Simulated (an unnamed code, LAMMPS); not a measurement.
**Liquid K(F,Br) at 1400 K (108 atoms): cheaper and dearer calculations compared**

One fixed geometry of liquid K(F,Br) at 1400 K (108 atoms) is solved on a ladder of settings. A setting counts as converged where the r.m.s. difference of forces stays under 1 % of the r.m.s. force.

Program: the unnamed code. Level of theory: Kohn-Sham DFT, PBE, PAW (set soft_2), plane waves. Results are calculated unless marked as measured.

### Step 1. The structure

The cell holds 108 atoms: 54 K, 38 F and 16 Br. Its edges and angles: a = 15.770 Å, b = 15.770 Å, c = 15.770 Å, α = 90.0°, β = 90.0°, γ = 90.0°. 108 atoms (54 K, 38 F, 16 Br) placed at random at 1.74 g/cm³, melted at 1800 K for 10 ps at fixed volume with the Lennard-Jones and Coulomb ion parameters for SPC/E (Joung and Cheatham, J. Phys. Chem. B 112, 9020 (2008)), full charges. Snapshot at the end of a hold of 20 ps at 1400 K and fixed volume.

What the set-up can't give: The starting topology of bonds comes from the classical model, and needn't be the one that DFT or experiment would give. The ion parameters were fitted for water, not for melts, so the starting structure of this cell may lie well off the real melt's. Only the Γ point is sampled, in a cell whose shortest periodic width is 16 Å.

### Step 2. How the cell was made

A classical potential makes the cell, at a small fraction of what the same run would cost in DFT.

This step: classical MD, Lennard-Jones and Coulomb ion parameters for SPC/E (Joung and Cheatham, J. Phys. Chem. B 112, 9020 (2008)), full charges (LAMMPS 22 Jul 2025 - Update 4).

File in.lmp:

```
# melt-quench of K54F38Br16
units metal
atom_style charge
boundary p p p
region box block 0 15.7697 0 15.7697 0 15.7697
create_box 3 box
mass 1 39.0983   # K
mass 2 18.9984   # F
mass 3 79.9040   # Br
create_atoms 1 random 54 590004 NULL overlap 2.2 maxtry 2000
create_atoms 2 random 38 590011 NULL overlap 2.2 maxtry 2000
create_atoms 3 random 16 590018 NULL overlap 2.2 maxtry 2000
pair_style lj/cut/coul/long 9.0
pair_modify mix arithmetic tail yes
pair_coeff 1 1 0.018634 2.8384   # K
pair_coeff 2 2 0.000321 4.0215   # F
pair_coeff 3 3 0.001169 4.9017   # Br
set type 1 charge 1
set type 2 charge -1
set type 3 charge -1
kspace_style pppm 1.0e-4
neigh_modify delay 0 every 1 check yes
thermo_style custom step time temp pe press density
thermo_modify norm yes
timestep 0.002
thermo 100
min_style cg
minimize 1e-4 1e-4 200 2000
reset_timestep 0
velocity all create 1800 590005 mom yes dist gaussian
fix lim all nve/limit 0.05
fix lan all langevin 1800 1800 0.2 590006 zero yes
thermo 500
run 1000 post no
# [... 10 lines left out ...]
compute msd all msd com yes
thermo 2500
fix md all nvt temp 1400 1400 0.2
run 10000 post no
print "== T1400: mean square displacement over the hold $(c_msd[4]:%.2f) A^2"
unfix md
uncompute msd
write_dump all custom T1400.dump id type xs ys zs modify sort id
```

Started as:

```bash
$ lmp -in in.lmp -log none -nocite
```

Numbers of over 12 decimals in the logs are rounded to 6 here.

The program printed:

```text
LAMMPS (22 Jul 2025 - Update 4)
Created orthogonal box = (0 0 0) to (15.7697 15.7697 15.7697)
Created 54 atoms
Created 38 atoms
Created 16 atoms
PPPM initialization ...
  G vector (1/distance) = 0.31868516
  grid = 12 12 12
  estimated relative force accuracy = 4.1828423e-05
   Step          Time           Temp          PotEng         Press         Density
         0   0              0             -0.29018087     255069.03      1.7410105
       100   0.2            0             -3.8779195     -8321.5694      1.7410105
       108   0.216          0             -3.8827922     -8099.1757      1.7410105
Minimization stats:
  Stopping criterion = energy tolerance
  Energy initial, next-to-last, final =
    -0.290180873767258  -3.88246345860034   -3.8827922378967
  Force two-norm initial, final = 219.21454 0.49503489
  Iterations, force evaluations = 108 123
   Step          Time           Temp          PotEng         Press         Density
         0   0              1800          -3.8827922     -1318.5507      1.7410105
       500   1              1690.6849     -3.649954       3718.0115      1.7410105
      1000   2              1563.3136     -3.6466764      3421.1644      1.7410105
   Step          Time           Temp          PotEng         Press         Density
      1000   2              1563.3136     -3.6466764      3421.1644      1.7410105
      1666   3.332          1575.1697     -3.64918        7608.2894      1.7410105
      2499   4.998          1763.0116     -3.628578       5649.9217      1.7410105
      3332   6.664          1801.9137     -3.6519632      5727.1637      1.7410105
      4165   8.33           1730.2588     -3.6187323      9068.9232      1.7410105
      4998   9.996          1818.4038     -3.6282709      6235.0629      1.7410105
[... 2 lines left out ...]
   Step          Time           Temp          PotEng         Press         Density
[... 5 lines left out ...]
   Step          Time           Temp          PotEng         Press         Density
[... 2 lines left out ...]
     12500   25             1340.3543     -3.7174788     -3580.8844      1.7410105
     15000   30             1444.8379     -3.6778024      9324.9118      1.7410105
     17500   35             1224.3259     -3.6932571      3420.5566      1.7410105
     18500   37             1294.2497     -3.7027382     -2546.9109      1.7410105
== T1400: mean square displacement over the hold 81.36 A^2
```

### Step 3. Plane-wave single point

The first run fixes the reference, at a cutoff of 420 eV.

File input.yaml:

```yaml
crystal:
  lattice:
    - [15.7697, 0.0, 0.0]
    - [0.0, 15.7697, 0.0]
    - [0.0, 0.0, 15.7697]
  atoms:
    - { symbol: K, position: [0.81421, 0.54628, 0.63249] }
    - { symbol: K, position: [0.52001, 0.70882, 0.4903] }
    - { symbol: K, position: [0.64889, 0.43475, 0.85382] }
    - { symbol: K, position: [0.23952, 0.29936, 0.5027] }
    - { symbol: K, position: [0.85987, 0.38767, 0.93229] }
    - { symbol: K, position: [0.54279, 0.96942, 0.30686] }
    - { symbol: K, position: [0.07338, 0.48229, 0.8372] }
    - { symbol: K, position: [0.80401, 0.1481, 0.99319] }
    - { symbol: K, position: [0.64808, 0.89725, 0.07125] }
    - { symbol: K, position: [0.30251, 0.88941, 0.82106] }
    - { symbol: K, position: [0.97407, 0.89737, 0.66434] }
    - { symbol: K, position: [0.39093, 0.81266, 0.03415] }
    - { symbol: K, position: [0.50084, 0.99769, 0.83261] }
    - { symbol: K, position: [0.57892, 0.12851, 0.58145] }
    - { symbol: K, position: [0.34954, 0.57061, 0.96322] }
    - { symbol: K, position: [0.44526, 0.32668, 0.63328] }
    - { symbol: K, position: [0.20795, 0.11291, 0.28396] }
    - { symbol: K, position: [0.17037, 0.72158, 0.98312] }
    - { symbol: K, position: [0.16601, 0.96074, 0.01647] }
    - { symbol: K, position: [0.07535, 0.38435, 0.1876] }
    - { symbol: K, position: [0.52114, 0.67678, 0.76622] }
    - { symbol: K, position: [0.2825, 0.63601, 0.2229] }
    - { symbol: K, position: [0.56673, 0.63846, 0.01517] }
    - { symbol: K, position: [0.71875, 0.98864, 0.42778] }
    - { symbol: K, position: [0.21637, 0.97946, 0.60383] }
    - { symbol: K, position: [0.3092, 0.19367, 0.78554] }
    - { symbol: K, position: [0.2391, 0.68756, 0.73038] }
    - { symbol: K, position: [0.81458, 0.44872, 0.34772] }
    - { symbol: K, position: [0.97862, 0.72604, 0.79573] }
    - { symbol: K, position: [0.91755, 0.91015, 0.94468] }
    - { symbol: K, position: [0.53513, 0.63173, 0.25256] }
    - { symbol: K, position: [0.53316, 0.24285, 0.33858] }
    - { symbol: K, position: [0.66064, 0.18862, 0.83128] }
    - { symbol: K, position: [0.76455, 0.59544, 0.12037] }
    - { symbol: K, position: [0.26965, 0.66101, 0.4453] }
    - { symbol: K, position: [0.73714, 0.94412, 0.87931] }
    - { symbol: K, position: [0.6796, 0.31146, 0.15654] }
    - { symbol: K, position: [0.14608, 0.23907, 0.99267] }
    - { symbol: K, position: [0.76717, 0.98048, 0.63301] }
    - { symbol: K, position: [0.01221, 0.69221, 0.24311] }
    - { symbol: K, position: [0.34874, 0.859, 0.2239] }
    - { symbol: K, position: [0.76366, 0.70339, 0.36292] }
    - { symbol: K, position: [0.92198, 0.15497, 0.52864] }
    - { symbol: K, position: [0.01211, 0.8868, 0.42777] }
    - { symbol: K, position: [0.45883, 0.04544, 0.0777] }
    - { symbol: K, position: [0.92396, 0.03396, 0.21624] }
    - { symbol: K, position: [0.75133, 0.21858, 0.4348] }
    - { symbol: K, position: [0.34691, 0.21823, 0.1533] }
    - { symbol: K, position: [0.6948, 0.33792, 0.56861] }
    - { symbol: K, position: [0.91703, 0.30665, 0.74152] }
    - { symbol: K, position: [0.5554, 0.44062, 0.41868] }
    - { symbol: K, position: [0.79116, 0.84773, 0.23564] }
    - { symbol: K, position: [0.48035, 0.32523, 0.00217] }
    - { symbol: K, position: [0.09492, 0.5397, 0.55192] }
    - { symbol: F, position: [0.63302, 0.60354, 0.37311] }
    - { symbol: F, position: [0.98742, 0.50962, 0.66733] }
    - { symbol: F, position: [0.51851, 0.24356, 0.15052] }
    - { symbol: F, position: [0.84959, 0.59205, 0.27812] }
    - { symbol: F, position: [0.1379, 0.84173, 0.66519] }
    - { symbol: F, position: [0.69634, 0.28203, 0.97293] }
    - { symbol: F, position: [0.81502, 0.93095, 0.06766] }
    - { symbol: F, position: [0.06653, 0.85731, 0.93504] }
    - { symbol: F, position: [0.48992, 0.48017, 0.91387] }
    - { symbol: F, position: [0.59809, 0.08984, 0.41114] }
    - { symbol: F, position: [0.776, 0.1307, 0.57252] }
    - { symbol: F, position: [0.63571, 0.00946, 0.73658] }
    - { symbol: F, position: [0.66623, 0.83344, 0.44291] }
    - { symbol: F, position: [0.17054, 0.24086, 0.16393] }
    - { symbol: F, position: [0.71208, 0.97918, 0.25907] }
    - { symbol: F, position: [0.33646, 0.03778, 0.20275] }
    - { symbol: F, position: [0.23188, 0.58127, 0.61198] }
    - { symbol: F, position: [0.50507, 0.89645, 0.14697] }
    - { symbol: F, position: [0.00833, 0.35741, 0.91556] }
    - { symbol: F, position: [0.30753, 0.20861, 0.94206] }
    - { symbol: F, position: [0.54098, 0.2429, 0.73664] }
    - { symbol: F, position: [0.1106, 0.64809, 0.86587] }
    - { symbol: F, position: [0.40644, 0.65734, 0.10445] }
    - { symbol: F, position: [0.88939, 0.94816, 0.52147] }
    [... 24 atom lines left out ...]
    - { symbol: Br, position: [0.55972, 0.79918, 0.92035] }
    - { symbol: Br, position: [0.89306, 0.69748, 0.50992] }
    - { symbol: Br, position: [0.40946, 0.7993, 0.65432] }
    - { symbol: Br, position: [0.76109, 0.62284, 0.88763] }
    - { symbol: Br, position: [0.56409, 0.51893, 0.64762] }
    - { symbol: Br, position: [0.28791, 0.38263, 0.7598] }
kpoints:
  mp_grid: { grid: [1, 1, 1] }
hamiltonian:
  xc: pbe
scf:
  occupations: { method: fermi_dirac, width: 0.121 }
output:
  forces: true
  stress: true
  populations: true
  dos:
    method: { smearing: { sigma: 0.08 } }
    de: 0.1
    projected: { site_lists: { Br: [Br], F: [F], K: [K] } }
  eigenvalues: true
  write_density: true
  write_potential: true
  volumetric_format: npy
  elf: true
```

Started as:

```bash
$ dft run input.yaml --threads 8 --pin off --max-ram 15872MiB --backend cpu --events-out ev --progress --plain --runs-dir out
```

The program printed:

```text
band count auto-derived: 547 (N_el = 864.0; filled up to band 432; 540 by the electrons, moments and atoms)
Engine: dft, x86_64-unknown-linux-gnu
Pseudopotentials: kind: paw
Pseudopotential: K, paw, valence charge 9, recommended cutoff 420 eV (normal), K.paw
Pseudopotential: F, paw, valence charge 7, recommended cutoff 420 eV (normal), F.paw
Pseudopotential: Br, paw, valence charge 7, recommended cutoff 420 eV (normal), Br.paw
[... 5 lines on functional and potentials left out ...]
Crystal: 108 atoms, lattice volume = 3921.663 Å³
Basis set: ecut = 420 eV, 76813 PW (Γ), exchange–correlation on 216×216×216 points (8 copies of the dense FFT grid, shifted against one another)
Bands: 547, of which v1, the nominal top of the filled ones, is band 432 counted from 1 (431 counted from 0)
Symmetry: 1 space group operations
Space group: P1 (ITA 1), of the structure as read, at distance tolerance 1.6e-4 Å
k-points: 1
[... 7 lines on functional and potentials left out ...]
Initial density: superposition of atomic densities (neutral atoms: chi_scale 0, normalization atom), corrected by the library's trained network
Initial wavefunctions: pseudopotential atomic-orbital guess
Functional: x = pbe(κ = 0.804, μ = 0.219515), c = pbe(β = 0.066725)
SCF iter   1: F=—  HF=-158418.309653 eV  |F-HF|=—  |Δ(HF+E_count)|=         —  Δρ=1.20e-3  dr2=1.63e-1  ethr=1.77e-3  ⟨swp⟩=9.0  Hψ=2556  notcnv=0  defer=28
preconditioner: auto → Resta (q_TF=auto, 2.120 Å⁻¹)  ε∞=2.4  [insulator: Δε(μ)=2.581 eV  Ē_g=13.040 eV  σ=0.121 eV  W_gap=1.00  n_scr=618 (ndim 8)  ℏωp=15.5 eV  f_vac=0.317  D(μ)=0.00/eV (n_scr^D=0)  ε∞_Penn≈2.4]
SCF iter   2: F=—  HF=-158418.289322 eV  |F-HF|=—  |Δ(HF+E_count)|=   2.03e-2  Δρ=7.17e-4  dr2=4.38e-2  ethr=1.89e-5  ⟨swp⟩=2.0  Hψ=990  notcnv=0  defer=28
SCF iter   3: F=—  HF=-158418.282514 eV  |F-HF|=—  |Δ(HF+E_count)|=   6.81e-3  Δρ=6.36e-4  dr2=1.82e-2  ethr=5.07e-6  ⟨swp⟩=2.0  Hψ=843  notcnv=0  defer=28
SCF iter   4: F=—  HF=-158418.278248 eV  |F-HF|=—  |Δ(HF+E_count)|=   4.27e-3  Δρ=1.56e-4  dr2=1.83e-3  ethr=2.11e-6  ⟨swp⟩=2.0  Hψ=841  notcnv=0  defer=28
SCF iter   5: F=—  HF=-158418.278048 eV  |F-HF|=—  |Δ(HF+E_count)|=   1.99e-4  Δρ=6.00e-5  dr2=1.73e-4  ethr=2.12e-7  ⟨swp⟩=2.0  Hψ=821  notcnv=0  defer=28
SCF iter   6: F=—  HF=-158418.278068 eV  |F-HF|=—  |Δ(HF+E_count)|=   1.93e-5  Δρ=5.00e-5  dr2=7.23e-5  ethr=2.01e-8  ⟨swp⟩=2.0  Hψ=844  notcnv=0  defer=28
SCF iter   7: F=—  HF=-158418.283227 eV  |F-HF|=—  |Δ(HF+E_count)|=   5.16e-3  Δρ=1.42e-5  dr2=7.40e-6  ethr=8.37e-9  ⟨swp⟩=2.0  Hψ=962  notcnv=0  defer=49
SCF iter   8: F=—  HF=-158418.283229 eV  |F-HF|=—  |Δ(HF+E_count)|=   1.91e-6  Δρ=3.54e-6  dr2=6.32e-7  ethr=8.56e-10  ⟨swp⟩=2.0  Hψ=841  notcnv=0  defer=49
SCF iter   9: F=—  HF=-158418.283229 eV  |F-HF|=—  |Δ(HF+E_count)|=   5.49e-7  Δρ=4.04e-6  dr2=4.31e-7  ethr=7.31e-11  ⟨swp⟩=2.0  Hψ=845  notcnv=0  defer=49
SCF iter  10: F=-158418.283229 eV  HF=-158418.283229 eV  |F-HF|=8.99e-9  |Δ(HF+E_count)|=   7.90e-8  Δρ=5.05e-7  dr2=1.22e-8  ethr=1.16e-11  ⟨swp⟩=20.0  Hψ=4913  notcnv=0
SCF 1 converged in 10 iterations: F = -158418.283229 eV  dr2 = 1.22e-8
  greatest PAW one-centre occupation: 0.988 electrons in one spin orbital (limit 2), on the K atom at site 25 (counted from 0), in its partial waves of l = 0
WARN: The input density's exchange-correlation potential varies sharply where the density is thin. Do not read a vacuum level from v_tot or v_xc, or from such a field of the output density. On a cell that repeats whose density bears no net charge and no dipole along the vacuum's axis use v_es (v_loc + v_h of the components); [...]
SCF converged after 10 iterations
Free energy (F): -158418.283229 eV
Harris-Foulkes:  -158418.283229 eV  (|F-HF|=8.99e-9)
Internal energy: -158418.282812 eV  (E = F + TS)
E sigma→0 (E₀):  -158418.283021 eV
Entropy (-TS):   -0.000417 eV (-0.004 meV/atom)
Fermi energy:    1.704706 eV
--- Per-component energies (eV) ---
  E_band       = -9285.079044
  E_kinetic    = 23672.547993
  E_local      = -83972.478133  (includes V_loc(G=0)·N_el)
  E_nonlocal   = 4581.913602
  E_hartree    = 32572.432216
  E_xc         = -14594.315914
  E_vxc        = -14482.999820  (∫ρ·V_xc dr)
  E_paw        = -85764.655670  (= ΣΔE_a)
  E_vpaw       = -4229.004080  (= ΣTr[D̂ρ^β])
  E_aug_tail   = 0.077725  (compensation charges beyond the density's cutoff)
  E_ewald      = -34913.804632
  E_smearing   = -0.000417  (= −TS)
  E_closure    = -0.000000  (closes the sum)
  Σ components = -158418.283229   (vs F -158418.283229, Δ=0.00e0)
--- Forces (eV/Å), atoms counted from 1 ---
  atom   1  K      0.59998464     0.12306482     0.09024618
  atom   2  K      0.53489321     0.27835744    -0.23193563
  atom   3  K     -0.36399616    -0.11948235    -0.08498505
  atom   4  K     -0.18375445    -0.29717150    -0.08141288
  atom   5  K     -0.25026206    -0.10549193     0.39793323
  atom   6  K      0.55505836     0.18562227    -0.14032237
  atom   7  K      0.40383714     0.19495183    -0.06022967
  atom   8  K     -0.19823264     0.02694302     0.37930775
  atom   9  K      0.19225697     0.25033836     0.59409589
  atom  10  K     -0.21934933    -0.16410625     0.04744640
  atom  11  K      0.06682365     0.26665685    -0.25618995
  atom  12  K     -0.12592543    -0.09690464    -0.27177207
  atom  13  K      0.27146406     0.04881285     0.05711556
  atom  14  K     -0.16013861    -0.03181253     0.04860230
[...]
atom 107  Br     0.35932797    -0.10316860    -0.42234127
  atom 108  Br    -0.22374672     0.39811421    -0.16272916
  max |Σ_I F_I| component: 2.65e-5 eV/Å
--- Stress (GPa, compression-positive) ---
       -1.507635       0.023804       0.015538
        0.023804      -1.267717       0.028835
        0.015538       0.028835      -1.365161
  P = ⅓ Tr σ = -1.3802 GPa (-13.802 kbar)
--- Band table (eV) ---
  k-point 0: bands = ["-29.9393", "-29.8677", "-29.7196", "-29.6947", [... 531 levels ...], "7.1867", "7.2023", "7.2140", "7.2256", "7.2652", "7.2770", "7.3061", "7.3151", "7.3215", "7.3428", "7.3527", "7.3710"]
--- Löwdin populations: 108 sites ---
  site symbol       q [e]
     0      K      8.1818
     1      K      8.1626
     2      K      8.1815
[...]
107     Br      7.6948
  spilling = 0.004903 (of n_electrons = 864.000000)
```

It took 41 s on 8 threads of Intel Xeon Platinum 8259CL at 2.50GHz (Skylake/Cascade Lake), shared host; peak memory 5.4 GiB.

The program notes that the exchange-correlation potential is rough where the density is thin.

Numbers from this run:

- free energy: -158418.2832 eV
- free energy per atom: -1466.8360 eV/atom
- SCF cycles: 10
- pressure: -1.38 GPa
- r.m.s. force component: 0.3005 eV/Å
- longest force: 1.118 eV/Å
- Fermi energy: 1.705 eV
- gap (highest filled to lowest empty level): 2.402 eV
- spilling of the projection: 0.004903

The r.m.s. force component of 0.30 eV/Å and the pressure of -1.4 GPa set the scale for the differences below.

### Step 4. Functional revPBE

This functional strengthens the gradient correction of exchange, which tends to weaken binding against PBE.

This step: Kohn-Sham DFT, revPBE, PAW (set soft_2), plane waves (unnamed code).

input.yaml, the sections that differ from step 3:

```yaml
hamiltonian:
  xc: revpbe
output:
  forces: true
  stress: true
  populations: intrinsic
  dos:
    method: { smearing: { sigma: 0.15 } }
    de: 0.1
    projected: { site_lists: { Br: [Br], F: [F], K: [K] } }
  eigenvalues: true
# crystal, kpoints, scf: as in step 3
```

The program printed:

```text
[...]
Crystal: 108 atoms, lattice volume = 3921.663 Å³
Basis set: ecut = 420 eV, 76813 PW (Γ), exchange–correlation on 216×216×216 points (8 copies of the dense FFT grid, shifted against one another)
Bands: 547, of which v1, the nominal top of the filled ones, is band 432 counted from 1 (431 counted from 0)
Symmetry: 1 space group operations
[...]
k-points: 1
[...]
SCF iter   1: F=—  HF=-158718.068918 eV  |F-HF|=—  |Δ(HF+E_count)|=         —  Δρ=3.01e-3  dr2=5.09e-1  ethr=1.77e-3  ⟨swp⟩=10.0  Hψ=2652  notcnv=0  defer=15
[...]
SCF iter   9: F=—  HF=-158717.968178 eV  |F-HF|=—  |Δ(HF+E_count)|=   9.14e-7  Δρ=4.01e-6  dr2=4.49e-7  ethr=1.61e-10  ⟨swp⟩=2.0  Hψ=835  notcnv=0  defer=85
SCF iter  10: F=-158717.968178 eV  HF=-158717.968178 eV  |F-HF|=4.45e-9  |Δ(HF+E_count)|=   1.04e-7  Δρ=5.94e-7  dr2=1.95e-8  ethr=1.16e-11  ⟨swp⟩=15.0  Hψ=3032  notcnv=0
SCF 1 converged in 10 iterations: F = -158717.968178 eV  dr2 = 1.95e-8
[...]
SCF converged after 10 iterations
Free energy (F): -158717.968178 eV
[...]
Internal energy: -158717.967943 eV  (E = F + TS)
E sigma→0 (E₀):  -158717.968060 eV
Entropy (-TS):   -0.000235 eV (-0.002 meV/atom)
Fermi energy:    1.963764 eV
[...]
Σ components = -158717.968178   (vs F -158717.968178, Δ=0.00e0)
--- Forces (eV/Å), atoms counted from 1 ---
  atom   1  K      0.55005991     0.12058307     0.09598354
  atom   2  K      0.52475516     0.28593253    -0.21064073
  atom   3  K     -0.38836945    -0.10266777    -0.08422737
  atom   4  K     -0.22661272    -0.24977027    -0.05555092
[...]
atom 108  Br    -0.26887742     0.47275732    -0.14731913
  max |Σ_I F_I| component: 4.24e-5 eV/Å
--- Stress (GPa, compression-positive) ---
       -0.648513       0.014658       0.000162
        0.014658      -0.480406       0.035265
        0.000162       0.035265      -0.520196
  P = ⅓ Tr σ = -0.5497 GPa (-5.497 kbar)
--- Band table (eV) ---
[...]
--- intrinsic populations: 108 sites ---
  site symbol       q [e]
     0      K      8.1678
     1      K      8.1539
     2      K      8.1673
[...]
107     Br      7.7762
  spilling = -0.000000 (of n_electrons = 864.000000)
```

Elapsed: 38 s, on 8 threads; peak memory 5.4 GiB.

Forces differ from the reference by 39 meV/Å r.m.s., 13 % of their size; the pressure by +0.83 GPa and the gap by +0.14 eV.

[end of part 1 of 4]

[Logs are printed without paths, hosts, clocks, repeated set-up lines and the standing remarks that a program may print on its own settings, such as how far it seeks lower states.]

[Hosts, paths, dates, database ids (printed as entryN), source tags and the programs' standing remarks are cut or masked in the printed files.]
